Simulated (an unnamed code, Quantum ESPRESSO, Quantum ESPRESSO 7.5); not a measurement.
# Work function of Rh(111), 5 layers

How much energy does it take to lift an electron out of Rh(111), 5 layers, and how far do the settings matter?

Main program and level: Quantum ESPRESSO 7.5; plane-wave DFT, PBE, GBRV ultrasoft pseudopotentials (geometry and cross-check by the unnamed code with PAW datasets; geometry under PBE).

**Measured values to reproduce.**

For Rh (clean (111) face), “Anisotropic work function of elemental crystals” (2019, arxiv:1902.07811) quotes earlier work: work function (clean (111) face) 5.46 eV.

### Step 1. The starting structure

The cell holds 5 atoms: 5 Rh. Cell: a = 2.687 Å, b = 2.687 Å, c = 24.776 Å, α = 90.0°, β = 90.0°, γ = 60.0°. It derives from Rh. Vacuum lies along c.

Coordinates:

```cif
data_structure
_symmetry_space_group_name_H-M 'P 1'
_symmetry_Int_Tables_number 1
_cell_length_a 2.6870
_cell_length_b 2.6870
_cell_length_c 24.7757
_cell_angle_alpha 90.000
_cell_angle_beta 90.000
_cell_angle_gamma 60.000
_cell_volume 154.92
loop_
_atom_site_label
_atom_site_type_symbol
_atom_site_fract_x
_atom_site_fract_y
_atom_site_fract_z
_atom_site_occupancy
Rh1 Rh 0.66667 0.66667 0.32290 1
Rh2 Rh 0.00000 0.00000 0.41145 1
Rh3 Rh 0.33333 0.33333 0.50000 1
Rh4 Rh 0.66667 0.66667 0.58855 1
Rh5 Rh 0.00000 0.00000 0.67710 1
```

### Step 2. Relaxation with the unnamed code

A relaxation in the unnamed code fixes the structure of this slab for the runs on it.

File input.yaml:

```yaml
crystal:
  lattice:
    - [2.6870057685, 0.0, 0.0]
    - [1.3435028843, 2.3270152556, 0.0]
    - [0.0, 0.0, 24.7757240917]
  atoms:
    - { symbol: Rh, position: [0.6666666667, 0.6666666667, 0.3228967182] }
    - { symbol: Rh, position: [0.0, 0.0, 0.4114483591] }
    - { symbol: Rh, position: [0.3333333333, 0.3333333333, 0.5] }
    - { symbol: Rh, position: [0.6666666667, 0.6666666667, 0.5885516409] }
    - { symbol: Rh, position: [0.0, 0.0, 0.6771032818] }
kpoints:
  mp_grid: { grid: [12, 12, 1] }
hamiltonian:
  xc: pbe
scf:
  occupations: { method: fermi_dirac, width: 0.1 }
  convergence: { dr2_threshold: 1.0e-08 }
efield:
  axis: 3
  dipole_correction: true
  ramp_position: 0.97
  ramp_width: 0.04
relax:
  f_tol: 0.01
  constraints: [{ sites: [2] }]
output:
  write_potential: true
  write_density: true
  volumetric_format: npy
```

Run with:

```bash
dft run input.yaml --threads 4 --pin off --max-ram 8192MiB --backend cpu --events-out ev --progress --plain --runs-dir out
```

Numbers of over 12 decimals in the logs are rounded to 6 here.

The program printed:

```text
Engine: dft, aarch64-unknown-linux-gnu
Pseudopotentials: kind: paw
Pseudopotential: Rh, paw, valence charge 17, recommended cutoff 420 eV (normal), Rh.paw
Functional definition: PBE
  parameter kappa = 0.804
  parameter beta = 0.066725
  exchange = pbe_x(kappa = kappa, mu = beta*pi^2/3)
  correlation = pbe_c(beta = beta)
Crystal: 5 atoms, lattice volume = 154.915 Å³
Basis set: ecut = 420 eV, 3089 PW (Γ), exchange–correlation on 36×36×360 points (8 copies of the dense FFT grid, shifted against one another)
Bands: 51, of which v1, the nominal top of the filled ones, is band 43 counted from 1 (42 counted from 0)
Symmetry: 6 space group operations
k-points: 19 of 144 (time reversal used)
Non-local potential: Rh, projectors of the file, l = 0: 3, l = 1: 2, l = 2: 2, l = 3: 1
PAW form: soft (Blöchl's): semilocal exchange-correlation on the pseudo side does not see the compensation charge
PAW one-centre angular grid: Rh, 590 points (default); XC on 64 Gauss nodes
Initial density: superposition of atomic densities (neutral atoms: chi_scale 0, normalization atom), corrected by the library's trained network
Initial wavefunctions: pseudopotential atomic-orbital guess
Functional: x = pbe(κ = 0.804, μ = 0.219515), c = pbe(β = 0.066725)
SCF iter   1: F=—  HF=-32012.963164 eV  |F-HF|=—  |Δ(HF+E_count)|=         —  Δρ=5.33e-3  dr2=8.94e-2  ethr=1.77e-3  p=-0.000 e·Å  D=-3.55e-5 V/Å  ΔV_dip=0.00 eV  dr2_dipole=1.00e-5  V_vac-E_F(+/−)=5.01/5.01 eV  ⟨swp⟩=8.1  Hψ=4405  notcnv=0  defer=3
efield: sawtooth ramp at fractional position 0.9700 (set: `efield.ramp_position`, or a place that a band, a saddle search or an elastic batch's reference lends), width 0.0400; the density the first Hamiltonian is built on has a dipole p = -0.000 e·Å; the dipole correction subtracts the counter field D = -3.55e-5 V/Å, which shifts the + side's vacuum level by +0.00 eV against the − side's; the planar-averaged density in the ramp window peaks in size at 2.9e-5 e/Å³
preconditioner: auto → LDOS  [metal: Δε(μ)=0.046 eV  Ē_g=5.603 eV  σ=0.100 eV  W_gap=0.11  n_scr=18 (ndim 8)  ℏωp=20.0 eV  f_vac=0.509  D(μ)=7.46/eV (n_scr^D=76)  β→1.0]
SCF iter   2: F=—  HF=-32012.961642 eV  |F-HF|=—  |Δ(HF+E_count)|=   1.52e-3  Δρ=2.55e-3  dr2=1.16e-2  ethr=1.05e-4  p=0.000 e·Å  D=3.81e-6 V/Å  ΔV_dip=-0.00 eV  dr2_dipole=3.84e-5  V_vac-E_F(+/−)=5.17/5.17 eV  ⟨swp⟩=2.2  Hψ=1424  notcnv=0  defer=9
SCF iter   3: F=—  HF=-32012.960529 eV  |F-HF|=—  |Δ(HF+E_count)|=   1.11e-3  Δρ=5.86e-4  dr2=1.21e-3  ethr=1.36e-5  p=0.000 e·Å  D=2.69e-5 V/Å  ΔV_dip=-0.00 eV  dr2_dipole=9.16e-6  V_vac-E_F(+/−)=5.16/5.16 eV  ⟨swp⟩=2.2  Hψ=1401  notcnv=0  defer=9
SCF iter   4: F=—  HF=-32012.960483 eV  |F-HF|=—  |Δ(HF+E_count)|=   4.60e-5  Δρ=2.08e-4  dr2=1.59e-4  ethr=1.42e-6  p=0.000 e·Å  D=5.38e-6 V/Å  ΔV_dip=-0.00 eV  dr2_dipole=1.42e-6  V_vac-E_F(+/−)=5.16/5.16 eV  ⟨swp⟩=2.1  Hψ=1292  notcnv=0  defer=9
SCF iter   5: F=—  HF=-32012.960499 eV  |F-HF|=—  |Δ(HF+E_count)|=   1.60e-5  Δρ=1.01e-4  dr2=3.44e-5  ethr=1.87e-7  p=-0.000 e·Å  D=-2.71e-7 V/Å  ΔV_dip=0.00 eV  dr2_dipole=1.56e-8  V_vac-E_F(+/−)=5.16/5.16 eV  ⟨swp⟩=2.4  Hψ=1535  notcnv=0  defer=9
SCF iter   6: F=—  HF=-32012.960492 eV  |F-HF|=—  |Δ(HF+E_count)|=   6.72e-6  Δρ=1.94e-5  dr2=1.39e-6  ethr=4.05e-8  p=-0.000 e·Å  D=-6.03e-7 V/Å  ΔV_dip=0.00 eV  dr2_dipole=1.03e-8  V_vac-E_F(+/−)=5.16/5.16 eV  ⟨swp⟩=2.4  Hψ=1449  notcnv=0  defer=9
SCF iter   7: F=—  HF=-32012.960497 eV  |F-HF|=—  |Δ(HF+E_count)|=   5.03e-6  Δρ=5.94e-6  dr2=5.95e-8  ethr=1.63e-9  p=-0.000 e·Å  D=-8.16e-7 V/Å  ΔV_dip=0.00 eV  dr2_dipole=6.32e-10  V_vac-E_F(+/−)=5.16/5.16 eV  ⟨swp⟩=2.6  Hψ=1668  notcnv=0  defer=9
SCF iter   8: F=-32012.960498 eV  HF=-32012.960498 eV  |F-HF|=1.98e-8  |Δ(HF+E_count)|=   1.46e-7  Δρ=2.03e-6  dr2=5.17e-9  ethr=1.18e-11  p=-0.000 e·Å  D=-6.97e-7 V/Å  ΔV_dip=0.00 eV  dr2_dipole=4.68e-13  V_vac-E_F(+/−)=5.16/5.16 eV  ⟨swp⟩=10.5  Hψ=7506  notcnv=0
SCF 1 converged in 8 iterations: F = -32012.960498 eV  dr2 = 5.17e-9
  greatest PAW one-centre occupation: 1.000 electrons in one spin orbital (limit 2), on the Rh atom at site 2 (counted from 0), in its partial waves of l = 0
relax step   1: F+E_penalty+E_count = -32012.96049757 eV  Δ(F+E_penalty+E_count) = +0.000e0 eV  max|allowed force component| = 2.238e-1 eV/Å  Δτ_max = 0.0000 Å  (8 SCF iters, accepted)
Initial density: handed on by an earlier stage of this run
Initial wavefunctions: those handed on with the density
iter 1 solved again at ethr=5.44e-5 eV; its pass at ethr=3.10e-3 eV (dr2=4.62e-2 eV) is discarded
SCF iter   1: F=—  HF=-32012.966093 eV  |F-HF|=—  |Δ(HF+E_count)|=         —  Δρ=4.68e-3  dr2=4.35e-2  ethr=5.44e-5  p=-0.000 e·Å  D=-3.15e-7 V/Å  ΔV_dip=0.00 eV  dr2_dipole=6.09e-10  V_vac-E_F(+/−)=5.16/5.16 eV  ⟨swp⟩=2.0  Hψ=3090  notcnv=0  defer=9
efield: sawtooth ramp at fractional position 0.9700 (set: `efield.ramp_position`, or a place that a band, a saddle search or an elastic batch's reference lends), width 0.0400; the density the first Hamiltonian is built on has a dipole p = -0.000 e·Å; the dipole correction subtracts the counter field D = -3.15e-7 V/Å, which shifts the + side's vacuum level by +0.00 eV against the − side's; the planar-averaged density in the ramp window peaks in size at 2.8e-6 e/Å³
preconditioner: auto → LDOS  [metal: Δε(μ)=0.040 eV  Ē_g=5.569 eV  σ=0.100 eV  W_gap=0.10  n_scr=18 (ndim 8)  ℏωp=20.0 eV  f_vac=0.508  D(μ)=7.57/eV (n_scr^D=76)  β→1.0]
SCF iter   2: F=—  HF=-32012.965335 eV  |F-HF|=—  |Δ(HF+E_count)|=   7.58e-4  Δρ=2.32e-3  dr2=7.86e-3  ethr=5.12e-5  p=0.000 e·Å  D=4.61e-5 V/Å  ΔV_dip=-0.00 eV  dr2_dipole=4.03e-5  V_vac-E_F(+/−)=5.14/5.14 eV  ⟨swp⟩=2.0  Hψ=1361  notcnv=0  defer=9
SCF iter   3: F=—  HF=-32012.963794 eV  |F-HF|=—  |Δ(HF+E_count)|=   1.54e-3  Δρ=8.62e-4  dr2=1.17e-3  ethr=9.25e-6  p=0.000 e·Å  D=1.55e-5 V/Å  ΔV_dip=-0.00 eV  dr2_dipole=3.25e-6  V_vac-E_F(+/−)=5.17/5.17 eV  ⟨swp⟩=3.1  Hψ=2112  notcnv=0  defer=9
SCF iter   4: F=—  HF=-32012.963563 eV  |F-HF|=—  |Δ(HF+E_count)|=   2.31e-4  Δρ=1.60e-4  dr2=4.10e-5  ethr=1.38e-6  p=0.000 e·Å  D=8.57e-6 V/Å  ΔV_dip=-0.00 eV  dr2_dipole=6.94e-7  V_vac-E_F(+/−)=5.16/5.16 eV  ⟨swp⟩=2.1  Hψ=1435  notcnv=0  defer=9
SCF iter   5: F=—  HF=-32012.963550 eV  |F-HF|=—  |Δ(HF+E_count)|=   1.26e-5  Δρ=4.71e-5  dr2=5.84e-6  ethr=4.82e-8  p=0.000 e·Å  D=4.42e-6 V/Å  ΔV_dip=-0.00 eV  dr2_dipole=1.72e-7  V_vac-E_F(+/−)=5.16/5.16 eV  ⟨swp⟩=2.3  Hψ=1655  notcnv=0  defer=9
SCF iter   6: F=—  HF=-32012.963561 eV  |F-HF|=—  |Δ(HF+E_count)|=   1.11e-5  Δρ=1.63e-5  dr2=1.09e-6  ethr=6.88e-9  p=0.000 e·Å  D=5.71e-7 V/Å  ΔV_dip=-0.00 eV  dr2_dipole=1.67e-9  V_vac-E_F(+/−)=5.16/5.16 eV  ⟨swp⟩=2.3  Hψ=1535  notcnv=0  defer=9
SCF iter   7: F=—  HF=-32012.963562 eV  |F-HF|=—  |Δ(HF+E_count)|=   4.04e-7  Δρ=6.41e-6  dr2=5.54e-8  ethr=1.28e-9  p=-0.000 e·Å  D=-5.30e-7 V/Å  ΔV_dip=0.00 eV  dr2_dipole=1.34e-9  V_vac-E_F(+/−)=5.16/5.16 eV  ⟨swp⟩=2.1  Hψ=1346  notcnv=0  defer=9
SCF iter   8: F=-32012.963562 eV  HF=-32012.963562 eV  |F-HF|=6.41e-9  |Δ(HF+E_count)|=   7.81e-8  Δρ=2.45e-6  dr2=8.06e-9  ethr=1.18e-11  p=-0.000 e·Å  D=-8.43e-7 V/Å  ΔV_dip=0.00 eV  dr2_dipole=5.22e-10  V_vac-E_F(+/−)=5.16/5.16 eV  ⟨swp⟩=10.7  Hψ=7507  notcnv=0
SCF 2 converged in 8 iterations: F = -32012.963562 eV  dr2 = 8.06e-9
relax step   2: F+E_penalty+E_count = -32012.96356159 eV  Δ(F+E_penalty+E_count) = -3.064e-3 eV  max|allowed force component| = 9.256e-2 eV/Å  Δτ_max = 0.0350 Å  (8 SCF iters, accepted)
SCF iter   1: F=—  HF=-32012.965401 eV  |F-HF|=—  |Δ(HF+E_count)|=         —  Δρ=2.02e-3  dr2=1.05e-2  ethr=8.54e-5  p=-0.000 e·Å  D=-1.67e-6 V/Å  ΔV_dip=0.00 eV  dr2_dipole=7.91e-9  V_vac-E_F(+/−)=5.16/5.16 eV  ⟨swp⟩=3.3  Hψ=1893  notcnv=0  defer=9
efield: sawtooth ramp at fractional position 0.9700 (set: `efield.ramp_position`, or a place that a band, a saddle search or an elastic batch's reference lends), width 0.0400; the density the first Hamiltonian is built on has a dipole p = -0.000 e·Å; the dipole correction subtracts the counter field D = -1.67e-6 V/Å, which shifts the + side's vacuum level by +0.00 eV against the − side's; the planar-averaged density in the ramp window peaks in size at 5.6e-6 e/Å³
preconditioner: auto → LDOS  [metal: Δε(μ)=0.041 eV  Ē_g=5.584 eV  σ=0.100 eV  W_gap=0.10  n_scr=18 (ndim 8)  ℏωp=20.0 eV  f_vac=0.509  D(μ)=7.56/eV (n_scr^D=76)  β→1.0]
SCF iter   2: F=—  HF=-32012.965118 eV  |F-HF|=—  |Δ(HF+E_count)|=   2.83e-4  Δρ=1.01e-3  dr2=1.33e-3  ethr=1.24e-5  p=-0.000 e·Å  D=-1.28e-5 V/Å  ΔV_dip=0.00 eV  dr2_dipole=3.21e-6  V_vac-E_F(+/−)=5.17/5.17 eV  ⟨swp⟩=2.3  Hψ=1565  notcnv=0  defer=9
SCF iter   3: F=—  HF=-32012.964851 eV  |F-HF|=—  |Δ(HF+E_count)|=   2.67e-4  Δρ=3.87e-4  dr2=2.35e-4  ethr=1.56e-6  p=-0.000 e·Å  D=-5.78e-6 V/Å  ΔV_dip=0.00 eV  dr2_dipole=2.61e-7  V_vac-E_F(+/−)=5.15/5.15 eV  ⟨swp⟩=2.6  Hψ=1943  notcnv=0  defer=9
SCF iter   4: F=—  HF=-32012.964804 eV  |F-HF|=—  |Δ(HF+E_count)|=   4.78e-5  Δρ=6.03e-5  dr2=7.79e-6  ethr=2.77e-7  p=-0.000 e·Å  D=-3.73e-6 V/Å  ΔV_dip=0.00 eV  dr2_dipole=6.78e-8  V_vac-E_F(+/−)=5.16/5.16 eV  ⟨swp⟩=2.6  Hψ=1665  notcnv=0  defer=9
SCF iter   5: F=—  HF=-32012.964818 eV  |F-HF|=—  |Δ(HF+E_count)|=   1.42e-5  Δρ=1.97e-5  dr2=1.12e-6  ethr=9.17e-9  p=-0.000 e·Å  D=-2.59e-6 V/Å  ΔV_dip=0.00 eV  dr2_dipole=1.44e-8  V_vac-E_F(+/−)=5.16/5.16 eV  ⟨swp⟩=2.1  Hψ=1496  notcnv=0  defer=9
SCF iter   6: F=—  HF=-32012.964819 eV  |F-HF|=—  |Δ(HF+E_count)|=   6.94e-7  Δρ=7.58e-6  dr2=2.10e-7  ethr=1.32e-9  p=-0.000 e·Å  D=-1.63e-6 V/Å  ΔV_dip=0.00 eV  dr2_dipole=4.45e-10  V_vac-E_F(+/−)=5.16/5.16 eV  ⟨swp⟩=2.3  Hψ=1500  notcnv=0  defer=9
SCF iter   7: F=-32012.964819 eV  HF=-32012.964819 eV  |F-HF|=2.89e-8  |Δ(HF+E_count)|=   1.60e-7  Δρ=2.62e-6  dr2=8.94e-9  ethr=1.18e-11  p=-0.000 e·Å  D=-1.28e-6 V/Å  ΔV_dip=0.00 eV  dr2_dipole=1.01e-10  V_vac-E_F(+/−)=5.16/5.16 eV  ⟨swp⟩=9.3  Hψ=7933  notcnv=0
SCF 3 converged in 7 iterations: F = -32012.964819 eV  dr2 = 8.94e-9
relax step   3: F+E_penalty+E_count = -32012.96481874 eV  Δ(F+E_penalty+E_count) = -1.257e-3 eV  max|allowed force component| = 2.883e-3 eV/Å  Δτ_max = 0.0129 Å  (7 SCF iters, accepted)
NSCF: frozen V_eff on 19 k-points
the band table was solved once a step of the walk had ended and its energy, with any forces and stress, was formed, with the checks that follow a solve (4662 applications of the Hamiltonian). They found nothing against the state; the energy, forces and stress were not computed again (output.eigenvalues in the input reference)
WARN: The input density's exchange-correlation potential varies sharply where the density is thin. Do not read a vacuum level from v_tot or v_xc, or from such a field of the output density. On a cell that repeats whose density bears no net charge and no dipole along the vacuum's axis use v_es (v_loc + v_h of the components); under efield.dipole_correction with no amplitude use v_es + v_field, which holds any external [...]
SCF converged after 7 iterations
Free energy (F): -32012.964819 eV
Harris-Foulkes:  -32012.964819 eV  (|F-HF|=2.89e-8)
Internal energy: -32012.709438 eV  (E = F + TS)
E sigma→0 (E₀):  -32012.837128 eV
Entropy (-TS):   -0.255381 eV (-51.076 meV/atom)
Fermi energy:    7.071074 eV
Dipole field:    D = -0.000017 V/Å  (p = -0.000014 e·Å, saw-weighted, corrected)
Work function:   Φ+ = 5.1600 eV   Φ− = 5.1596 eV
Levels:          The Fermi level and band energies are counted from a zero that moves with the ramp; work functions are not
--- Per-component energies (eV) ---
  E_band       = -1709.278659
  E_kinetic    = 2863.204992
  E_local      = -143944.675455  (includes V_loc(G=0)·N_el)
  E_nonlocal   = 1775.873638
  E_hartree    = 70171.166345
  E_xc         = -1106.782739
  E_vxc        = -1389.047271  (∫ρ·V_xc dr)
  E_paw        = -17935.492732  (= ΣΔE_a)
  E_vpaw       = -1356.955349  (= ΣTr[D̂ρ^β])
  E_aug_tail   = 0.004270  (compensation charges beyond the density's cutoff)
  E_efield     = 0.000000  (sawtooth field / dipole correction)
  E_vefield    = 0.000351  (∫n·V_field dr)
  E_ewald      = 56163.992244
  E_smearing   = -0.255381  (= −TS)
  E_closure    = -0.000000  (closes the sum)
  Σ components = -32012.964819   (vs F -32012.964819, Δ=0.00e0)
--- Forces (eV/Å), atoms counted from 1 ---
  atom   1  Rh     0.00000000    -0.00000000     0.00124171
  atom   2  Rh     0.00000000     0.00000000    -0.00288255
  atom   3  Rh     0.00000000     0.00000000    -0.00000200
  atom   4  Rh    -0.00000000    -0.00000000     0.00288124
  atom   5  Rh     0.00000000     0.00000000    -0.00123717
  max |Σ_I F_I| component: 1.23e-6 eV/Å
--- Band table (eV; the first three rows and the last of 19) ---
  k-point 0: bands = [... 39 lower, 6.0798, 6.0798, 6.1880, 6.1880, 6.6287, 6.6287, 7.2376, 7.2376, ... 4 higher]
  k-point 1: bands = [... 39 lower, 5.8781, 5.8990, 6.2306, 6.2314, 6.4054, 6.6133, 6.6379, 7.2439, ... 4 higher]
  k-point 2: bands = [... 39 lower, 5.3930, 5.6704, 5.7868, 6.0153, 6.2243, 6.6488, 6.8030, 7.2518, ... 4 higher]
  k-point 18: bands = [... 39 lower, 6.1172, 7.0175, 7.0175, 7.3002, 7.3856, 7.3856, 13.9721, 13.9721, ... 4 higher]
--- Relaxed structure (3 steps of the walk, 3 accepted, 0 SCFs on fresh bases) ---
  F+E_penalty+E_count = -32012.96481874 eV   max|allowed force component| = 2.883e-3 eV/Å
  atoms:
    - { symbol: Rh, position: [0.666667, 0.666667, 0.322362] }
    - { symbol: Rh, position: [0, 0, 0.410559] }
    - { symbol: Rh, position: [0.333333, 0.333333, 0.5] }
    - { symbol: Rh, position: [0.666667, 0.666667, 0.589441] }
    - { symbol: Rh, position: [0, 0, 0.677638] }
```

Wall time 9.7 s (4 threads of Arm Neoverse V2, shared host); peak memory 0.5 GiB.

Relaxation path:

```tsv
step	energy less that of the first step (eV)	largest force component (eV/Å)
1	0.0000	0.2238
2	-0.0031	0.0926
3	-0.0043	0.0029
```

Forces are held to the 6 operations that the run works with; a distortion that breaks them can't arise in this run.

The atoms that moved most (Å):

```tsv
atom	dx	dy	dz	length
Rh2	0.000	0.000	-0.022	0.022
Rh4	0.000	0.000	0.022	0.022
Rh1	0.000	0.000	-0.013	0.013
Rh5	0.000	0.000	0.013	0.013
```

 Held were the atoms numbered 3; the forces quoted are those on the free ones.

Numbers from this step:

```
free energy                     : -32012.9648 eV
energy at zero smearing         : -32012.8371 eV
smearing term TS                : 0.2554 eV
Fermi energy                    : 7.071 eV
symmetry operations             : 6
work function of the upper face : 5.160 eV
work function of the lower face : 5.160 eV
dipole along the normal         : -1.43e-5 e·Å
```

(Part 1 of 5 ends here.)

[Logs are printed without paths, hosts, clocks, repeated set-up lines and the standing remarks that a program may print on its own settings, such as how far it seeks lower states.]

[Hosts, paths, dates, database ids (printed as entryN), source tags and the programs' standing remarks are cut or masked in the printed files.]

[Maps of the electrostatic potential energy from the unnamed code leave out the sawtooth potential of an applied field or a dipole correction, so their vacuum need not be flat; planar profiles and work functions include it.]
